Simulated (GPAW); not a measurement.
**Angle-resolved view of monolayer T-ZrS2, strain +5 %**

Wanted: the bands by layer, the work function or ionisation potential, and valence spectra of monolayer T-ZrS2, strain +5 %.

Calculated with GPAW 26.7.0; DFT, PBEsol, PAW datasets of GPAW, plane waves, scalar-relativistic.

## Step 1: Starting point

The cell holds 3 atoms: 2 S and 1 Zr. Cell: a = 3.811 Å, b = 3.811 Å, c = 17.916 Å, α = 90.0°, β = 90.0°, γ = 120.0°. It derives from ZrS2. How the cell was made: sheets cut from a layered crystal; 1 sheet; biaxial strain (%): 5. Regions: L1, 1 atom (1 S); L2, 1 atom (1 Zr); L3, 1 atom (1 S). Vacuum lies along c.

Coordinates:

```cif
data_structure
_symmetry_space_group_name_H-M 'P 1'
_symmetry_Int_Tables_number 1
_cell_length_a 3.8115
_cell_length_b 3.8115
_cell_length_c 17.9156
_cell_angle_alpha 90.000
_cell_angle_beta 90.000
_cell_angle_gamma 120.000
_cell_volume 225.40
loop_
_atom_site_label
_atom_site_type_symbol
_atom_site_fract_x
_atom_site_fract_y
_atom_site_fract_z
_atom_site_occupancy
S1 S 0.33333 0.66667 0.58137 1
Zr2 Zr 0.00000 0.00000 0.50000 1
S3 S 0.66667 0.33333 0.41863 1
```

## Step 2: Relaxation

The cut or typed positions aren't at rest, and spectra shift with geometry, so the relaxation comes first.

Input file run.py:

```python
import json
import numpy as np
from ase import Atoms
from ase.parallel import paropen
from gpaw import GPAW, PW, FermiDirac, Mixer, MixerDif, setup_paths
from ase.constraints import FixAtoms
from ase.optimize import BFGS

setup_paths.insert(0, '.')
atoms = Atoms(['S', 'Zr', 'S'],
              cell=[[3.811499, 0.0, 0.0], [-1.905749, 3.300855, 0.0], [0.0, 0.0, 17.91564]],
              scaled_positions=[[0.333333, 0.666667, 0.581371], [0.0, 0.0, 0.5], [0.666667, 0.333333, 0.418629]],
              pbc=(True, True, True))
params = dict(mode=PW(420),
              xc='PBEsol',
              kpts={'size': (6, 6, 1), 'gamma': True},
              occupations=FermiDirac(0.02),
              nbands=-8,
              maxiter=200,
              txt='gs.txt',
              mixer=Mixer(0.05, 8, 80))
atoms.calc = calc = GPAW(**params)
opt = BFGS(atoms, trajectory='relax.traj', logfile='relax.log')
done = opt.run(fmax=0.03, steps=45)
atoms.get_potential_energy()
ef = calc.get_fermi_level()
nk, ns = len(calc.get_ibz_k_points()), calc.get_number_of_spins()
out = dict(free=atoms.get_potential_energy(force_consistent=True), ef=ef, nel=calc.get_number_of_electrons(), cell=atoms.cell[:], frac=atoms.get_scaled_positions(wrap=False),
           eig=[[calc.get_eigenvalues(k, s) for k in range(nk)] for s in range(ns)], forces=atoms.get_forces(apply_constraint=False), done=bool(done))
out['v'] = calc.get_electrostatic_potential().mean(axis=(0, 1))
with paropen('out.json', 'w') as f:
    json.dump(out, f, default=lambda a: a.tolist())
```

The run is started by

```
> gpaw-setup -f PBEsol S > setup.log
> gpaw-setup -f PBEsol Zr > setup.log
> OMP_NUM_THREADS=1 mpirun -n 2 gpaw python run.py > run.log
```

Numbers of over 12 decimals in the logs are rounded to 6 here.

What it wrote:

```text
__  _  _
 | _ |_)|_||  |
 |__||  | ||/\| - 26.7.0

units:  Angstrom and eV
cores:  2
OpenMP: True

Versions:

Paths:
        _gpaw.cpython-312-x86_64-linux-gnu.so

Git-hashes:

OMP_NUM_THREADS: 1

Environment variables:
  GPAW_CPUPY:          False
  GPAW_DEBUG:          False
  GPAW_MPI_BACKEND:    cgpaw
  GPAW_MPI_OPTIONS:    None
  GPAW_NO_C_EXTENSION: False
  GPAW_NO_GPU_MPI:     False
  GPAW_TRACE:          False
  GPAW_USE_GPUS:       False

Input parameters:
  mode=PW(ecut=420.0),
  kpts=MonkhorstPack(size=(6, 6, 1), gamma=True),
  maxiter=200,
  mixer=Pulay(name='pulay', nmaxold=8, beta=0.05, weight=80, sigma=0.015, g_ss=None),
  nbands=-8,
  occupations=Occupations(name='fermi-dirac', width=0.02, fixmagmom=False),
  xc=XC(name='PBEsol')

Diagonalizing LCAO Hamiltonian
Converting LCAO to pw mode

         S

       Zr
             S

Atoms  # Å, Bohr magnetons
|   | symbol |         x |        y |         z |    initial magnetic moments |
|---|--------|-----------|----------|-----------|-----------------------------|
| 0 |      S | -0.000002 | 2.200571 | 10.415634 | ( 0.0000,  0.0000,  0.0000) |
| 1 |     Zr |  0.000000 | 0.000000 |  8.957820 | ( 0.0000,  0.0000,  0.0000) |
| 2 |      S |  1.905752 | 1.100284 |  7.500006 | ( 0.0000,  0.0000,  0.0000) |

Unit cell  # Å
| periodic |         x |        y |         z |   lengths |     angles |
|----------|-----------|----------|-----------|-----------|------------|
|      yes |  3.811499 | 0.000000 |  0.000000 |  3.811499 |  90.000000 |
|      yes | -1.905749 | 3.300855 |  0.000000 |  3.811499 |  90.000000 |
|      yes |  0.000000 | 0.000000 | 17.915640 | 17.915640 | 119.999993 |

Number of symmetries: 2
Symmetry operations  # r_c * U_cc + t_c -> r_c
|   | kind |            matrix            |
|---|------|------------------------------|
| 0 |  E   |  1, 0, 0,  0, 1, 0,  0, 0, 1 |
| 1 |  i   | -1, 0, 0,  0,-1, 0,  0, 0,-1 |

BZ-sampling:
  Number of BZ points: 36
  Number of IBZ points: 20

  Monkhorst-Pack size: [6, 6, 1]
  Monkhorst-Pack shift: [0.083333, 0.083333, 0.0]

K-points  # in reciprocal-cell coordinates
|     |                                coordinates |     weight |
|-----|--------------------------------------------|------------|
|   0 | (  0.00000000,   0.00000000,   0.00000000) | 0.02777778 |
|   1 | (  0.00000000,   0.16666667,   0.00000000) | 0.05555556 |
|   2 | (  0.00000000,   0.33333333,   0.00000000) | 0.05555556 |
|   3 | (  0.00000000,   0.50000000,   0.00000000) | 0.02777778 |
|   4 | (  0.16666667,  -0.33333333,   0.00000000) | 0.05555556 |
|   5 | (  0.16666667,  -0.16666667,   0.00000000) | 0.05555556 |
|   6 | (  0.16666667,   0.00000000,   0.00000000) | 0.05555556 |
|   7 | (  0.16666667,   0.16666667,   0.00000000) | 0.05555556 |
|   8 | (  0.16666667,   0.33333333,   0.00000000) | 0.05555556 |
|   9 | (  0.16666667,   0.50000000,   0.00000000) | 0.05555556 |
| ... |                                            |            |
|  19 | (  0.50000000,   0.50000000,   0.00000000) | 0.02777778 |

Plane wave coefficients: 4445
Cutoff: 420.0 eV

Spin-components: 1 (collinear spins)
Bands:           20
Projectors:      16
Spin-degeneracy: 2
Datatype:        complex128

  Storage: CPU
  Wave functions: 28_256_000 bytes (14_128_000 per core)
  Projectors: 32_494_400 bytes (16_247_200 per core)

Parallelization:
  kpt:    2
  domain: 1
  band:   1

Density:
  Valence electrons: 24.0
  Components: 1
  Grid points: [20 20 90]
  Charge: 0.0  # |e|

Potential:
  Grid points: [20 20 90]

species:
  S:
    name:    Sulfur
    Z:       16.0
    valence: 6
    core:    10
    charge:  0.0  # [|e|]
    compensation charges:
      type: gauss
      rc: 0.24  # [Å]
      lmax: 2
    cutoffs:
      filter: 1.77  # [Å]
      core: 1.66  # [Å]
    projectors
    | kind |    occ | energy [eV] | rcut [Å] |
    |------|--------|-------------|----------|
    |   3s |  2.000 |     -17.192 |    0.974 |
    |   3p |  4.000 |      -6.978 |    0.979 |
    |    s |        |      10.020 |    0.974 |
    |    p |        |      20.234 |    0.979 |
    |    d |        |       0.000 |    0.900 |

    Using partial waves for S as LCAO basis

  Zr:
    name:    Zirconium
    Z:       40.0
    valence: 12
    core:    28
    charge:  0.0  # [|e|]
    compensation charges:
      type: gauss
      rc: 0.40  # [Å]
      lmax: 2
    cutoffs:
      filter: 2.39  # [Å]
      core: 1.59  # [Å]
    projectors
    | kind |    occ | energy [eV] | rcut [Å] |
    |------|--------|-------------|----------|
    |   4s |  2.000 |     -54.429 |    1.323 |
    |   5s |  2.000 |      -4.463 |    1.323 |
    |   4p |  6.000 |     -32.434 |    1.334 |
    |   5p |  0.000 |      -1.454 |    1.334 |
    |   4d |  2.000 |      -3.613 |    1.244 |
    |    d |        |      23.598 |    1.244 |

    Using partial waves for Zr as LCAO basis

Reference energy: -119518.249540  # eV

eigensolver:
  PPCG
  Converge bands: occupied
  niter=2

density mixing:
  Pulay-Mixer
  Linear mixing parameters: 0.05
  Old densities: 8
  Fourier metric: weight=80, sigma=0.015

occupation numbers:
  Fermi-Dirac:
    width: 0.0200  # eV

poisson solver:
  ecut: 3360.0  # eV

xc functional:
  name: PBEsol with 2 nearest neighbor stencil

Initialization done in: 2.999 s

convergence criteria:
- Maximum [total energy] change in last 3 cyles: 0.0005 eV / valence electron
- Maximum integral of absolute [dens]ity change: 0.0001 electrons / valence electron
- Maximum integral of absolute [eigenst]ate change: 4e-08 eV^2 / valence electron
maximum number of iterations: 200

SCF iterations
|iter     |     time |      energy | eigst |  dens |
|---------|----------|-------------|-------|-------|
|iter:   1|          |  -21.926842 | +0.28 |       |
|iter:   2|          |  -21.721531 | -1.43 | -1.01 |
|iter:   3|          |  -21.134231 | -1.20 | -1.07 |
|iter:   4|          |  -21.100053 | -2.41 | -1.35 |
|iter:   5|          |  -21.066977 | -1.99 | -1.42 |
|iter:   6|          |  -21.064141 | -2.86 | -1.70 |
|iter:   7|          |  -21.064750c| -3.63 | -2.14 |
|iter:   8|          |  -21.064724c| -4.90 | -2.83 |
|iter:   9|          |  -21.064566c| -4.86 | -2.85 |
|iter:  10|          |  -21.064542c| -5.02 | -3.23 |
|iter:  11|          |  -21.064541c| -6.27 | -3.50 |
|iter:  12|          |  -21.064543c| -6.49 | -3.59 |
|iter:  13|          |  -21.064543c| -7.57c| -4.28c|

Converged in 13 steps
SCF loop duration: 14.795 s (1.138 s/step)
Energy contributions relative to reference atoms: (reference = -119518.249540)

Energy contributions:
  Kinetic:           4.239006
[...]
|iter:   9|          |  -21.087767c| -6.96 | -4.16c|
|iter:  10|          |  -21.087767c| -7.87c| -4.23c|

Converged in 10 steps
SCF loop duration: 11.155 s (1.115 s/step)
Energy contributions relative to reference atoms: (reference = -119518.249540)

Energy contributions:
  Kinetic:           5.160022
  Coulomb:         -11.056844
  Zero:              0.282810
  External:          0.000000
  Xc:              -15.473755
  Entropy:          -0.000000
  Spinorbit:         0.000000
  ----------------------------
  Free energy:     -21.087767
  Extrapolated:    -21.087767

dipole moment: (-6.970387, -12.073062, -0.000044)  # |e|*Ang

Fermi level: -2.414
Eigenvalues  # (at kpt = [0.000, 0.000, 0.000])
| band index |      eig [eV] | occ [0-2] |
|------------|---------------|-----------|
[...]
|        ... |               |           |
[...]
Gap: 1.306 eV
Transition (v -> c):
  (s=0, k=0, n=11, [0.00, 0.00, 0.00]) -> (s=0, k=19, n=12, [0.50, 0.50, 0.00])
Direct/indirect transitions are different
Direct gap: 1.626 eV
Transition at: (s=0, k=0, n=11, [0.00, 0.00, 0.00])

Forces  # eV/Ang
|        x |        y |        z |
|----------|----------|----------|
|  0.00001 |  0.00001 | -0.81546 |  # S    0
|  0.00000 |  0.00000 |  0.00000 |  # Zr   1
| -0.00001 | -0.00001 |  0.81546 |  # S    2

Force computation time: 0.118  # s

         S

       Zr
             S

Atoms  # Å, Bohr magnetons
|   | symbol |         x |         y |         z |    initial magnetic moments |
|---|--------|-----------|-----------|-----------|-----------------------------|
| 0 |      S | -0.000000 |  2.200572 | 10.304337 | ( 0.0000,  0.0000,  0.0000) |
| 1 |     Zr |  0.000000 | -0.000000 |  8.957820 | ( 0.0000,  0.0000,  0.0000) |
| 2 |      S |  1.905750 |  1.100283 |  7.611303 | ( 0.0000,  0.0000,  0.0000) |

Unit cell  # Å
| periodic |         x |        y |         z |   lengths |     angles |
|----------|-----------|----------|-----------|-----------|------------|
|      yes |  3.811499 | 0.000000 |  0.000000 |  3.811499 |  90.000000 |
|      yes | -1.905749 | 3.300855 |  0.000000 |  3.811499 |  90.000000 |
|      yes |  0.000000 | 0.000000 | 17.915640 | 17.915640 | 119.999993 |

Initialization done in: 0.379 s

convergence criteria:
- Maximum [total energy] change in last 3 cyles: 0.0005 eV / valence electron
- Maximum integral of absolute [dens]ity change: 0.0001 electrons / valence electron
- Maximum integral of absolute [eigenst]ate change: 4e-08 eV^2 / valence electron
maximum number of iterations: 200

SCF iterations
|iter     |     time |      energy | eigst |  dens |
|---------|----------|-------------|-------|-------|
|iter:   1|          |  -21.578577 | -1.08 |       |
|iter:   2|          |  -21.488298 | -2.55 | -1.50 |
|iter:   3|          |  -21.229149 | -1.26 | -1.58 |
|iter:   4|          |  -21.213986 | -3.12 | -1.94 |
|iter:   5|          |  -21.173280 | -2.72 | -2.11 |
|iter:   6|          |  -21.161875 | -3.32 | -2.19 |
|iter:   7|          |  -21.160750 | -3.67 | -2.40 |
|iter:   8|          |  -21.160347c| -4.58 | -2.63 |
|iter:   9|          |  -21.160284c| -4.70 | -3.01 |
|iter:  10|          |  -21.160272c| -5.71 | -3.42 |
|iter:  11|          |  -21.160270c| -6.48 | -3.84 |
|iter:  12|          |  -21.160270c| -7.44c| -4.16c|

Converged in 12 steps
SCF loop duration: 14.133 s (1.178 s/step)
Energy contributions relative to reference atoms: (reference = -119518.249540)

Energy contributions:
  Kinetic:          12.404481
  Coulomb:         -16.820191
  Zero:              0.266479
  External:          0.000000
  Xc:              -17.011039
  Entropy:          -0.000000
  Spinorbit:         0.000000
  ----------------------------
  Free energy:     -21.160270
  Extrapolated:    -21.160270

dipole moment: (-6.968287, -12.069424, -0.000244)  # |e|*Ang

Fermi level: -2.107
Eigenvalues  # (at kpt = [0.000, 0.000, 0.000])
| band index |      eig [eV] | occ [0-2] |
|------------|---------------|-----------|
[...]
|        ... |               |           |
[...]
Gap: 1.585 eV
Transition (v -> c):
  (s=0, k=0, n=11, [0.00, 0.00, 0.00]) -> (s=0, k=19, n=12, [0.50, 0.50, 0.00])
Direct/indirect transitions are different
Direct gap: 1.652 eV
Transition at: (s=0, k=0, n=11, [0.00, 0.00, 0.00])

Forces  # eV/Ang
|        x |        y |        z |
|----------|----------|----------|
|  0.00000 | -0.00001 |  0.08765 |  # S    0
|  0.00000 |  0.00000 |  0.00000 |  # Zr   1
| -0.00000 |  0.00001 | -0.08765 |  # S    2

Force computation time: 0.101  # s

         S

       Zr
             S

Atoms  # Å, Bohr magnetons
|   | symbol |         x |         y |         z |    initial magnetic moments |
|---|--------|-----------|-----------|-----------|-----------------------------|
| 0 |      S | -0.000000 |  2.200572 | 10.313856 | ( 0.0000,  0.0000,  0.0000) |
| 1 |     Zr |  0.000000 | -0.000000 |  8.957820 | ( 0.0000,  0.0000,  0.0000) |
| 2 |      S |  1.905750 |  1.100283 |  7.601784 | ( 0.0000,  0.0000,  0.0000) |

Unit cell  # Å
| periodic |         x |        y |         z |   lengths |     angles |
|----------|-----------|----------|-----------|-----------|------------|
|      yes |  3.811499 | 0.000000 |  0.000000 |  3.811499 |  90.000000 |
|      yes | -1.905749 | 3.300855 |  0.000000 |  3.811499 |  90.000000 |
|      yes |  0.000000 | 0.000000 | 17.915640 | 17.915640 | 119.999993 |

Initialization done in: 0.282 s

convergence criteria:
- Maximum [total energy] change in last 3 cyles: 0.0005 eV / valence electron
- Maximum integral of absolute [dens]ity change: 0.0001 electrons / valence electron
- Maximum integral of absolute [eigenst]ate change: 4e-08 eV^2 / valence electron
maximum number of iterations: 200

SCF iterations
|iter     |     time |      energy | eigst |  dens |
|---------|----------|-------------|-------|-------|
|iter:   1|          |  -21.164717c| -2.97 |       |
|iter:   2|          |  -21.163960c| -4.67 | -2.53 |
|iter:   3|          |  -21.161753c| -3.39 | -2.61 |
|iter:   4|          |  -21.161629c| -5.15 | -2.97 |
|iter:   5|          |  -21.161247c| -4.63 | -3.15 |
|iter:   6|          |  -21.161190c| -4.66 | -3.18 |
|iter:   7|          |  -21.161147c| -5.44 | -3.32 |
|iter:   8|          |  -21.161145c| -6.04 | -3.71 |
|iter:   9|          |  -21.161145c| -7.12 | -4.24c|
|iter:  10|          |  -21.161145c| -8.18c| -4.46c|

Converged in 10 steps
SCF loop duration: 11.179 s (1.118 s/step)
Energy contributions relative to reference atoms: (reference = -119518.249540)

Energy contributions:
  Kinetic:          11.668908
  Coulomb:         -16.239784
  Zero:              0.268157
  External:          0.000000
  Xc:              -16.858426
  Entropy:          -0.000000
  Spinorbit:         0.000000
  ----------------------------
  Free energy:     -21.161145
  Extrapolated:    -21.161145

dipole moment: (-6.968429, -12.069670, 0.000054)  # |e|*Ang

Fermi level: -2.247
Eigenvalues  # (at kpt = [0.000, 0.000, 0.000])
| band index |      eig [eV] | occ [0-2] |
|------------|---------------|-----------|
[...]
|        ... |               |           |
[...]
|         12 |        -1.538 |     0.000 |
|         13 |        -1.538 |     0.000 |
|         14 |        -0.300 |     0.000 |
|         15 |         2.317 |     0.000 |
|         16 |         2.317 |     0.000 |
|         17 |         2.436 |     0.000 |
|         18 |         2.884 |     0.000 |
|         19 |         3.240 |     0.000 |

Gap: 1.558 eV
Transition (v -> c):
  (s=0, k=0, n=11, [0.00, 0.00, 0.00]) -> (s=0, k=19, n=12, [0.50, 0.50, 0.00])
Direct/indirect transitions are different
Direct gap: 1.651 eV
Transition at: (s=0, k=0, n=11, [0.00, 0.00, 0.00])

Forces  # eV/Ang
|        x |        y |        z |
|----------|----------|----------|
|  0.00000 | -0.00000 | -0.00692 |  # S    0
|  0.00000 |  0.00000 |  0.00000 |  # Zr   1
| -0.00000 |  0.00000 |  0.00692 |  # S    2

Force computation time: 0.103  # s
```

Run time: 58 s. Hardware: 2 MPI ranks of Intel Xeon at 2.80GHz (Skylake/Cascade Lake), shared host.

Relaxation path:

```
step  energy less that of the first step (eV)  largest force (eV/Å)
   1                                   0.0000                0.9254
   2                                  -0.0232                0.8155
   3                                  -0.0957                0.0877
   4                                  -0.0966                0.0069
```

The atoms that moved most (Å):

```
atom     dx     dy      dz  length
  S1  0.000  0.000  -0.102   0.102
  S3  0.000  0.000   0.102   0.102
```

Final coordinates:

```cif
data_structure
_symmetry_space_group_name_H-M 'P 1'
_symmetry_Int_Tables_number 1
_cell_length_a 3.8115
_cell_length_b 3.8115
_cell_length_c 17.9156
_cell_angle_alpha 90.000
_cell_angle_beta 90.000
_cell_angle_gamma 120.000
_cell_volume 225.40
loop_
_atom_site_label
_atom_site_type_symbol
_atom_site_fract_x
_atom_site_fract_y
_atom_site_fract_z
_atom_site_occupancy
S1 S 0.33333 0.66667 0.57569 1
Zr2 Zr 0.00000 0.00000 0.50000 1
S3 S 0.66667 0.33333 0.42431 1
```

This step gave:

| Quantity | Value |
| --- | --- |
| free energy | -21.16 eV |
| Fermi energy | -2.247 eV |
| gap on the k-mesh | 1.558 eV |
| ionisation potential, upper face | 6.652 eV |
| upper vacuum level less the lowest empty level (Kohn–Sham affinity) | 5.094 eV |
| ionisation potential, lower face | 6.652 eV |

The relaxation ends 32 meV an atom lower, with a reported largest force of 0.0069 eV/Å.

(Continued in part 2 of 3.)

[Logs are printed without paths, hosts, clocks, repeated set-up lines and the standing remarks that a program may print on its own settings, such as how far it seeks lower states.]

[Hosts, paths, dates, database ids (printed as entryN), source tags and the programs' standing remarks are cut or masked in the printed files.]

[Maps of the electrostatic potential energy from the unnamed code leave out the sawtooth potential of an applied field or a dipole correction, so their vacuum need not be flat; work functions include it.]
